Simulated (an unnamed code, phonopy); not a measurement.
# Hf (Hafnium): B_T against temperature, fitted and tested on a withheld row

System: Hf (Hafnium), 2 Hf in the cell, space group P6_3/mmc. Cell as run: a = 3.160, b = 3.160, c = 4.995 Å, angles 90.0, 90.0, 120.0°, 2 atoms. From the study “Hf (Hafnium, P6_3/mmc): a volume series of phonon spectra”.

Method: DFT PBEsol, scalar-relativistic, plane waves, PAW; PAW set soft_1 (unnamed code). Settings shared by all rows: cutoff 420 eV. The q-mesh is coarse, and the expansion can converge slowly with it.

Phonopy-qha, vinet fit of F(V) at each temperature; no electronic free energy.

Results; the value marked ? is withheld:

| temperature (K) | B_T (GPa) |
| --- | --- |
| 100 | 112.65 |
| 150 | 112.07 |
| 200 | 111.48 |
| 250 | 110.88 |
| 300 | 110.27 |
| 350 | 109.66 |
| 400 | 109.05 |
| 450 | 108.44 |
| 500 | 107.83 |
| 550 | 107.22 |
| 600 | 106.61 |
| 650 | 105.99 |
| 700 | 105.38 |
| 750 | 104.77 |
| 800 | 104.15 |
| 850 | 103.54 |
| 900 | 102.93 |
| 950 | 102.31 |
| 1000 | 101.70 |
| 1050 | 101.08 |
| 1100 | ? |
| 1150 | 99.85 |
| 1200 | 99.24 |
| 1250 | 98.62 |

**Question.** What B_T should the row at temperature = 1100 K hold? Fit a suitable law to the other rows.

**Law.** Once most modes are excited, both the growth of the volume and the vibrations' own part of the curvature go almost in proportion to T, so B_T is close to a straight line. Only rows from 300 K up are used. In symbols, B_T = c0 + c1 τ, τ = T/100 K, with B_T in GPa.

**Fit.** Least squares on 19 rows: the means are 7.57895 for τ and 104.665 for the value; the sums about the means are Sxx = 155.132 and Sxy = -190.258. So c1 = Sxy/Sxx = -1.2264 and c0 = 104.665 − c1 × 7.57895 = 113.96.

| temperature (K) | τ | computed | fit | computed − fit |
| --- | --- | --- | --- | --- |
| 300 | 3 | 110.27 | 110.281 | -0.011 |
| 350 | 3.5 | 109.66 | 109.668 | -0.008 |
| 400 | 4 | 109.05 | 109.054 | -0.004 |
| 450 | 4.5 | 108.44 | 108.441 | -0.001 |
| 500 | 5 | 107.83 | 107.828 | 0.002 |
| 550 | 5.5 | 107.22 | 107.215 | 0.005 |
| 600 | 6 | 106.61 | 106.602 | 0.008 |
| 650 | 6.5 | 105.99 | 105.988 | 0.002 |
| 700 | 7 | 105.38 | 105.375 | 0.005 |
| 750 | 7.5 | 104.77 | 104.762 | 0.008 |
| 800 | 8 | 104.15 | 104.149 | 0.001 |
| 850 | 8.5 | 103.54 | 103.536 | 0.004 |
| 900 | 9 | 102.93 | 102.922 | 0.008 |
| 950 | 9.5 | 102.31 | 102.309 | 0.001 |
| 1000 | 10 | 101.70 | 101.696 | 0.004 |
| 1050 | 10.5 | 101.08 | 101.083 | -0.003 |
| 1150 | 11.5 | 99.85 | 99.856 | -0.006 |
| 1200 | 12 | 99.24 | 99.243 | -0.003 |
| 1250 | 12.5 | 98.62 | 98.630 | -0.010 |

The modulus falls by 1.23 GPa for each 100 K, 1.1 % of its value at 300 K.

**Prediction.** At temperature = 1100 K, τ = 11, so the law predicts 100.470 GPa. The computed value is 100.47 GPa, within one unit of its last digit of the prediction. The row lies between fitted rows, so this is an interpolation. The miss is of the size of the rounding of the printed values.

Measured cost of this study's runs, whether or not they are used above (unnamed code, PBEsol, Hf, 2 atoms, cutoff 420 eV), all on 1 × NVIDIA GB200 (shared by up to 2 runs) with 18 threads of Arm Neoverse V2, shared host:

| run | k-mesh | q-mesh | runs | wall time |
| --- | --- | --- | --- | --- |
| SCF | 6×6×4 | – | 1 | 1.1 s |
| cell relaxation | 15×15×8 | – | 7 | 3 to 7.7 s each |
| DFPT phonons | 15×15×8 | 3×3×2 | 6 | 5.7 to 9.3 s each |

[Hosts, paths, dates, database ids (printed as entryN), source tags and the programs' standing remarks are cut or masked in the printed files.]

[A step with changed settings may run another functional than the one named; its input shows which.]

[Pressures of single members of a volume series are the stress at the run's cutoff; with an incomplete basis they can lie off −dE/dV of the same runs, and they are not shown converged.]
